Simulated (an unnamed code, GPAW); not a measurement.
# Accuracy in the optics of Ca3GeS (model structure)

How far do the settings move the optical read-outs of Ca3GeS (model structure)? The structure is a model built here, which may or may not match a known phase. It was built so: All O replaced by S and Sn replaced by Ge in the Pm-3m structure of Ca3SnO. The cell is first relaxed with the unnamed code.

Calculated with GPAW 26.7.0; DFT, PBE, plane-wave PAW (GPAW data sets), scalar-relativistic, RPA, optical limit.

### 1. Set-up

Symmetry: Pm-3m, No. 221, cubic system. The conventional cell has a = 4.953 Å, b = 4.953 Å, c = 4.953 Å, α = 90.00°, β = 90.00°, γ = 90.00°. Nearest to Ge lie 12 Ca at 3.50 Å. Nearest to Ca lie 2 S at 2.48 Å. Nearest to S lie 6 Ca at 2.48 Å. All O replaced by S and Sn replaced by Ge in the Pm-3m structure of Ca3SnO. Farther neighbours and most contacts between anions are not listed.

### 2. Relaxation

The structure was built or cut out here, so it is relaxed before any spectrum is computed.

This step: DFT, PBE, plane-wave PAW, default files, scalar-relativistic, relaxation (unnamed code).

Input file input.yaml:

```yaml
crystal:
  lattice:
    - [4.95270668, 0.0, 0.0]
    - [0.0, 4.95270668, 0.0]
    - [0.0, 0.0, 4.95270668]
  atoms:
    - { symbol: Ge, position: [0.0, 0.0, 0.0] }
    - { symbol: Ca, position: [0.5, 0.5, 0.0] }
    - { symbol: Ca, position: [0.5, 0.0, 0.5] }
    - { symbol: Ca, position: [0.0, 0.5, 0.5] }
    - { symbol: S, position: [0.5, 0.5, 0.5] }
kpoints:
  mp_grid: { grid: [5, 5, 5] }
scf:
  occupations: { method: fermi_dirac, width: 0.05 }
hamiltonian:
  xc: pbe
output:
  forces: true
  stress: true
relax:
  f_tol: 0.02
  max_steps: 50
  cell: {}
```

Run with:

```
$ dft run input.yaml --threads 1 --pin off --max-ram 4096MiB --backend cpu --events-out ev --progress --plain --runs-dir out
```

Numbers of over 12 decimals in the logs are rounded to 6 here.

The log of the run:

```text
Engine: dft, aarch64-unknown-linux-gnu
Pseudopotentials: kind: paw
Pseudopotential: Ge, paw, valence charge 14, recommended cutoff 420 eV (normal), Ge.paw
Pseudopotential: Ca, paw, valence charge 10, recommended cutoff 420 eV (normal), Ca.paw
Pseudopotential: S, paw, valence charge 6, recommended cutoff 420 eV (normal), S.paw
Functional definition: PBE
  parameter kappa = 0.804
[...]
F+E_penalty+E_count = -10652.34776962 eV   max|allowed force component| = 7.918e-30 eV/Å   (the final SCF, on the basis selected at the relaxed cell)
  cell:  # Å, volume = 145.2021 Å³
    - [5.256028, 0, 0]
    - [0, 5.256028, 0.0]
    - [0, 0.0, 5.256028]
  atoms:
    - { symbol: Ge, position: [0, 0, 0] }
    - { symbol: Ca, position: [0.5, 0.5, 0] }
    - { symbol: Ca, position: [0.5, 0, 0.5] }
    - { symbol: Ca, position: [0, 0.5, 0.5] }
    - { symbol: S, position: [0.5, 0.5, 0.5] }
[key lines of the parts left out:]
SCF converged after 5 iterations
Free energy (F): -10652.347770 eV
Fermi energy:    7.045303 eV
P = ⅓ Tr σ = 0.0020 GPa (0.020 kbar)
```

Run time: 16 s. Hardware: 1 thread of Arm Neoverse V2, shared host; peak memory 0.39 GiB.

Relaxation path:

```
step  energy less that of the first step (eV)  largest force component (eV/Å)  pressure (GPa)  volume (Å³)
   1                                   0.0000                          0.0000           10.02       121.49
   2                                  -0.6085                          0.0000            1.45       140.10
   3                                  -0.6286                          0.0000            0.34       143.81
   4                                  -0.6299                          0.0000            0.02       144.98
  5*                                  -0.6327                          0.0000            0.06       144.98
   6                                  -0.6327                          0.0000            0.00       145.20
  7*                                  -0.6328                          0.0000            0.00       145.20
```

Relaxation steps marked * repeat the geometry before them on a plane-wave basis chosen anew for their cell, so energy and pressure can jump there.

The run keeps the 48 symmetry operations that it works with, so distortions that break them were not tested.

```csv
"conventional cell, symmetrised",before,after,change
a (Å),4.953,5.256,+6.1 %
b (Å),4.953,5.256,+6.1 %
c (Å),4.953,5.256,+6.1 %
volume (Å³/atom),24.30,29.04,+19.5 %
```

The relaxed structure:

```xyz
5
Lattice="5.2560 0.0000 0.0000 0.0000 5.2560 0.0000 0.0000 0.0000 5.2560" Properties=species:S:1:pos:R:3 pbc="T T T"
Ge    0.0000    0.0000    0.0000
Ca    2.6280    2.6280    0.0000
Ca    2.6280    0.0000    2.6280
Ca    0.0000    2.6280    2.6280
S     2.6280    2.6280    2.6280
```

The relaxation ends with a pressure of 0.00 GPa.

### 3. Ground state

First the ground state: is it a metal or has it a gap?

This step: DFT, PBE, plane-wave PAW (GPAW data sets), scalar-relativistic, ground state (GPAW 26.7.0).

Input file gs.py:

```python
from ase import Atoms
from ase.dft.bandgap import bandgap
from gpaw import GPAW, PW, FermiDirac

atoms = Atoms(['Ge', 'Ca', 'Ca', 'Ca', 'S'],
              cell=[[5.256027660200, 0.000000000000, 0.000000000000],
                    [0.000000000000, 5.256027660200, 0.000000000000],
                    [0.000000000000, 0.000000000000, 5.256027660200]],
              scaled_positions=[[1.000000000000, 1.000000000000, 1.000000000000],
                                [0.500000000000, 0.500000000000, 0.000000000000],
                                [0.500000000000, 1.000000000000, 0.500000000000],
                                [1.000000000000, 0.500000000000, 0.500000000000],
                                [0.500000000000, 0.500000000000, 0.500000000000]],
              pbc=[True, True, True])
atoms.calc = GPAW(mode=PW(500), xc='PBE', kpts={'size': (4, 4, 4), 'gamma': True},
                  occupations=FermiDirac(0.05), maxiter=150, txt='gs.txt')
print('energy (eV)', atoms.get_potential_energy())
print('Fermi level (eV)', atoms.calc.get_fermi_level())
print('valence electrons', atoms.calc.get_number_of_electrons())
print('gap (eV)', bandgap(atoms.calc, output=None)[0])
print('direct gap (eV)', bandgap(atoms.calc, direct=True, output=None)[0])
atoms.calc.write('gs.gpw')
```

Run with:

```
$ OMP_NUM_THREADS=1 python gs.py
```

The log of the run:

```text
__  _  _
 | _ |_)|_||  |
 |__||  | ||/\| - 26.7.0

Versions:
  Python: 3.12.14
  ASE:    3.29.0
  Numpy:  2.5.5
  Scipy:  1.18.1
  Libxc:  7.0.0

Input parameters:
  mode=PW(ecut=500.0),
  kpts=MonkhorstPack(size=(4, 4, 4), gamma=True),
  maxiter=150,
  occupations=Occupations(name='fermi-dirac', width=0.05, fixmagmom=False),
  xc=XC(name='PBE')

Diagonalizing LCAO Hamiltonian
Converting LCAO to pw mode
[...]
| band index |      eig [eV] | occ [0-2] |
|          0 |       -36.859 |     2.000 |
|        ... |               |           |
|         13 |        -2.371 |     2.000 |
|         14 |         0.684 |     2.000 |
[...]
|         21 |         5.244 |     0.337 |
|         22 |         5.244 |     0.337 |

No gap
No difference between direct/indirect transitions

--- standard output ---
energy (eV) -19.346918
Fermi level (eV) 5.164187
valence electrons 40.0
gap (eV) 0.0
direct gap (eV) 0.0
[key lines of the parts left out:]
Converged in 13 steps
Free energy:     -19.349617
dipole moment: (-34.520423, -34.520423, -34.520423)  # |e|*Ang
```

Numbers from this step:

```
energy       : -19.35 eV
Fermi energy : 5.164 eV
electrons    : 40
```

There are states at the Fermi level within the smearing, so the occupations stay smeared and the carriers get a Drude term.

### 4. Bands for the response

The response needs many more empty bands than the density does.

This step: DFT, PBE, plane-wave PAW (GPAW data sets), scalar-relativistic, bands at fixed density (GPAW 26.7.0).

Input file nscf.py:

```python
from ase.dft.bandgap import bandgap
from gpaw import GPAW, FermiDirac

calc = GPAW('gs.gpw').fixed_density(kpts={'size': (6, 6, 6), 'gamma': True}, nbands=73, convergence={'bands': 67},
                                    occupations=FermiDirac(0.05), txt='nscf.txt')
print('gap (eV)', bandgap(calc, output=None)[0])
print('direct gap (eV)', bandgap(calc, direct=True, output=None)[0])
print('top band over the Fermi level (eV)', min(calc.get_eigenvalues(kpt=k)[66] for k in range(len(calc.get_ibz_k_points()))) - calc.get_fermi_level())
calc.write('full.gpw', mode='all')
```

Run with:

```
$ OMP_NUM_THREADS=1 python nscf.py
```

The log of the run:

```text
Diagonalizing LCAO Hamiltonian
Converting LCAO to pw mode
convergence criteria:
- Maximum integral of absolute [eigenst]ate change: 4e-08 eV^2 / valence electron
maximum number of iterations: 150

SCF iterations
|iter     |      energy | eigst |  dens |
|iter:   1||             | +3.56 |       |
|iter:   2||             | +2.27 |       |
|iter:   3||             | +1.17 |       |
[...]
|iter:  17||             | -6.86 |       |
|iter:  18||             | -7.30 |       |
|iter:  19||             | -7.71c|       |
SCF steps: 19
  __  _  _
 | _ |_)|_||  |
 |__||  | ||/\| - 26.7.0

Versions:
  Python: 3.12.14
  ASE:    3.29.0
  Numpy:  2.5.5
  Scipy:  1.18.1
  Libxc:  7.0.0

Input parameters:
  mode=PW(ecut=500.0),
  convergence={'bands': 67},
  gpts=array([28, 28, 28]),
  kpts=MonkhorstPack(size=(6, 6, 6), gamma=True),
  maxiter=150,
  nbands=73,
  occupations=Occupations(name='fermi-dirac', width=0.05, fixmagmom=False),
  parallel={},
  xc=XC(name='PBE')

--- standard output ---
gap (eV) 0.0
direct gap (eV) 0.0
top band over the Fermi level (eV) 17.047045
```

### 5. Dielectric function, RPA

Transitions between filled and empty bands, summed over the zone, give the optical response, so mesh, band count and broadening shape it.

The induced potential is part of this response.

This step: DFT, PBE, plane-wave PAW (GPAW data sets), scalar-relativistic, RPA, optical limit (GPAW 26.7.0).

Input file df.py:

```python
from gpaw.response.df import DielectricFunction

df = DielectricFunction('full.gpw', frequencies={'type': 'nonlinear', 'domega0': 0.03, 'omega2': 8},
                        ecut=80,
                        eta=0.1,
                        nbands=67,
                        rate=0.05,
                        txt='df.txt')
for direction in ['x']:
    df.get_dielectric_function(xc='RPA', direction=direction, filename=f'df_{direction}.csv')
```

Run with:

```
$ OMP_NUM_THREADS=1 python df.py
```

The log of the run:

```text
Using integrator: PointIntegrator
NonLinearFrequencyDescriptor(from 0.000 to 61.537 eV, 491 points)
Nonperiodic BCs:  [False False False]
Using integrator: PointIntegrator
NonLinearFrequencyDescriptor(from 0.000 to 61.537 eV, 491 points)
Nonperiodic BCs:  [False False False]
Using integrator: PointIntegrator

Calculating chi0 body with:
    Ground state adapter containing:
    Number of spins: 1
    Number of kpoints: 216
    Number of irreducible kpoints: 20
    Number of completely occupied states: 17
    Number of partially occupied states: 26

[...]
Integral kind: spectral function wings

Calculating drude chi0 with:
    Number of frequency points:491
    Plasma frequency decay rate: 0.05 eV

    Ground state adapter containing:
    Number of spins: 1
    Number of kpoints: 216
    Number of irreducible kpoints: 20
    Number of completely occupied states: 17
    Number of partially occupied states: 26

Symmetries of q_c:
    Direct symmetries (Uq -> q): 48
    Indirect symmetries (TUq -> q): 0
In total 48 allowed symmetries.

20 groups of equivalent kpoints. 90.740741% reduction.

Integral kind: intraband
Plasma frequency:
[[0.21+0.j 0.  +0.j 0.  +0.j]
 [0.  +0.j 0.21+0.j 0.  +0.j]
 [0.  +0.j 0.  +0.j 0.21+0.j]]
```

This step gave:

| Item | Value |
| --- | --- |
| centre of weight of the strongest loss peak in the window | 12.53 eV |

The Im ε, E ∥ x has structure finer than the step of the table below, so its rows give means over 0.5 eV, whole bins alone (the curve runs from 0.305 to 17.0 eV). Peaks (eV: height): 0.72: 24.9, 1.52: 16.6, 1.99: 17.4, 2.78: 12.7.

Sum at mesh points, not converged in k. The Im ε, E ∥ x by photon energy; means over each step:

photon energy (eV), Im ε, E ∥ x and a bar:
```
      1.0       14.3 ##############################
      1.5       13.4 ############################
      2.0       13.7 #############################
      2.5        8.8 ##################
      3.0        9.4 ####################
      3.5        6.3 #############
      4.0        4.1 ########
      4.5        3.7 #######
      5.0        4.0 ########
      5.5        2.6 #####
      6.0        1.9 ####
      6.5        1.6 ###
      7.0        2.1 ####
      7.5        1.9 ####
      8.0        2.4 #####
      8.5        1.7 ###
      9.0        2.0 ####
      9.5        1.2 ##
     10.0        1.1 ##
     10.5        0.8 #
     11.0        0.8 #
     11.5        0.9 #
     12.0        0.5 #
     12.5        0.3 
     13.0        0.3 
     13.5        0.3 
     14.0        0.4 
     14.5        0.3 
     15.0        0.3 
     15.5        0.3 
     16.0        0.3 
     16.5        0.3
```

### 6. Local-field cutoff, 100 eV

Local fields come from the short-wavelength part of the response; the cutoff sets how many plane waves describe it.

df.py, as its differences from that of step 5:

```diff
@@ -3,3 +3,3 @@
 df = DielectricFunction('full.gpw', frequencies={'type': 'nonlinear', 'domega0': 0.03, 'omega2': 8},
-                        ecut=80,
+                        ecut=100,
                         eta=0.1,
```

Run with:

```
$ OMP_NUM_THREADS=1 python df.py
```

The log of the run:

```text
Using integrator: PointIntegrator
NonLinearFrequencyDescriptor(from 0.000 to 61.537 eV, 491 points)
Nonperiodic BCs:  [False False False]
Using integrator: PointIntegrator
NonLinearFrequencyDescriptor(from 0.000 to 61.537 eV, 491 points)
Nonperiodic BCs:  [False False False]
Using integrator: PointIntegrator

Calculating chi0 body with:
    Ground state adapter containing:
    Number of spins: 1
    Number of kpoints: 216
    Number of irreducible kpoints: 20
    Number of completely occupied states: 17
    Number of partially occupied states: 26

[...]
Integral kind: spectral function wings

Calculating drude chi0 with:
    Number of frequency points:491
    Plasma frequency decay rate: 0.05 eV

    Ground state adapter containing:
    Number of spins: 1
    Number of kpoints: 216
    Number of irreducible kpoints: 20
    Number of completely occupied states: 17
    Number of partially occupied states: 26

Symmetries of q_c:
    Direct symmetries (Uq -> q): 48
    Indirect symmetries (TUq -> q): 0
In total 48 allowed symmetries.

20 groups of equivalent kpoints. 90.740741% reduction.

Integral kind: intraband
Plasma frequency:
[[0.21+0.j 0.  +0.j 0.  +0.j]
 [0.  +0.j 0.21+0.j 0.  +0.j]
 [0.  +0.j 0.  +0.j 0.21+0.j]]
```

Read-outs, printed or worked out from the files:

- centre of weight of the strongest loss peak in the window: 12.54 eV

The Im ε has structure finer than the step of the table below, so its rows give means over 0.5 eV, whole bins alone (the curve runs from 0.305 to 17.0 eV). Peaks (eV: height): base run 0.72: 24.9, 1.52: 16.6, 1.99: 17.4, 2.78: 12.7; local-field cutoff, 100 eV 0.72: 24.9, 1.52: 16.6, 1.99: 17.4, 2.78: 12.7.

The runs together. Table of Im ε by photon energy; means over each step:

```csv
photon energy (eV),base run,"local-field cutoff, 100 eV"
1.0,14.3,14.3
1.5,13.4,13.4
2.0,13.7,13.7
2.5,8.79,8.79
3.0,9.43,9.43
3.5,6.30,6.30
4.0,4.11,4.11
4.5,3.66,3.66
5.0,4.04,4.04
5.5,2.56,2.55
6.0,1.93,1.93
6.5,1.58,1.58
7.0,2.11,2.11
7.5,1.94,1.93
8.0,2.39,2.38
8.5,1.74,1.74
9.0,1.99,1.99
9.5,1.21,1.22
10.0,1.09,1.09
10.5,0.784,0.787
11.0,0.822,0.822
11.5,0.933,0.938
12.0,0.547,0.550
12.5,0.325,0.326
13.0,0.297,0.298
13.5,0.285,0.286
14.0,0.370,0.371
14.5,0.318,0.322
15.0,0.287,0.289
15.5,0.264,0.264
16.0,0.256,0.255
16.5,0.270,0.269
```

The centre of weight of the strongest loss peak stays at 12.5 eV.

### 7. Tetrahedron sum

Tetrahedron integration interpolates energies linearly between mesh points.

df.py, as its differences from that of step 6:

```diff
@@ -3,5 +3,6 @@
 df = DielectricFunction('full.gpw', frequencies={'type': 'nonlinear', 'domega0': 0.03, 'omega2': 8},
-                        ecut=100,
+                        ecut=80,
                         eta=0.1,
                         nbands=67,
+                        integrationmode='tetrahedron integration',
                         rate=0.05,
```

Run with:

```
$ OMP_NUM_THREADS=1 python df.py
```

The log of the run:

```text
Using integrator: TetrahedronIntegrator
NonLinearFrequencyDescriptor(from 0.000 to 61.537 eV, 491 points)
Nonperiodic BCs:  [False False False]
Using integrator: TetrahedronIntegrator
NonLinearFrequencyDescriptor(from 0.000 to 61.537 eV, 491 points)
Nonperiodic BCs:  [False False False]
Using integrator: TetrahedronIntegrator

Calculating chi0 body with:
    Ground state adapter containing:
    Number of spins: 1
    Number of kpoints: 216
    Number of irreducible kpoints: 20
    Number of completely occupied states: 17
    Number of partially occupied states: 26

[...]
In total 48 allowed symmetries.

20 groups of equivalent kpoints. 90.740741% reduction.

Calculating drude chi0 with:
    Number of frequency points:491
    Plasma frequency decay rate: 0.05 eV

    Ground state adapter containing:
    Number of spins: 1
    Number of kpoints: 216
    Number of irreducible kpoints: 20
    Number of completely occupied states: 17
    Number of partially occupied states: 26

Symmetries of q_c:
    Direct symmetries (Uq -> q): 48
    Indirect symmetries (TUq -> q): 0
In total 48 allowed symmetries.

20 groups of equivalent kpoints. 90.740741% reduction.

Plasma frequency:
[[0.01+0.j 0.  +0.j 0.  +0.j]
 [0.  -0.j 0.01+0.j 0.  +0.j]
 [0.  +0.j 0.  +0.j 0.01+0.j]]
```

The tetrahedron sum gives smoother curves; where it departs from the point sum, at least one of the two isn't converged on this mesh.

The Im ε has structure finer than the step of the table below, so its rows give means over 0.5 eV, whole bins alone (the curve runs from 0.305 to 17.0 eV). Peaks (eV: height): base run 0.72: 24.9, 1.52: 16.6, 1.99: 17.4, 2.78: 12.7; tetrahedron sum 0.68: 434.

The runs together. Im ε against photon energy; means over each step:

```
photon energy (eV)  base run  tetrahedron sum
               1.0      14.3              315
               1.5      13.4              144
               2.0      13.7             53.6
               2.5      8.79             23.7
               3.0      9.43             14.2
               3.5      6.30             8.19
               4.0      4.11             5.18
               4.5      3.66             4.24
               5.0      4.04             4.38
               5.5      2.56             3.02
               6.0      1.93             2.20
               6.5      1.58             1.93
               7.0      2.11             2.06
               7.5      1.94             2.15
               8.0      2.39             2.40
               8.5      1.74             1.94
               9.0      1.99             1.97
               9.5      1.21             1.38
              10.0      1.09             1.14
              10.5     0.784            0.958
              11.0     0.822            0.925
              11.5     0.933            0.849
              12.0     0.547            0.586
              12.5     0.325            0.438
              13.0     0.297            0.351
              13.5     0.285            0.321
              14.0     0.370            0.345
              14.5     0.318            0.360
              15.0     0.287            0.312
              15.5     0.264            0.272
              16.0     0.256            0.267
              16.5     0.270            0.289
```

[end of part 1 of 2]

[Machine, clock and banner lines and Python warnings are left out of the logs.]

[Logs are printed without paths, hosts, clocks, repeated set-up lines and the standing remarks that a program may print on its own settings, such as how far it seeks lower states.]

[Hosts, paths, dates, database ids (printed as entryN), source tags and the programs' standing remarks are cut or masked in the printed files.]
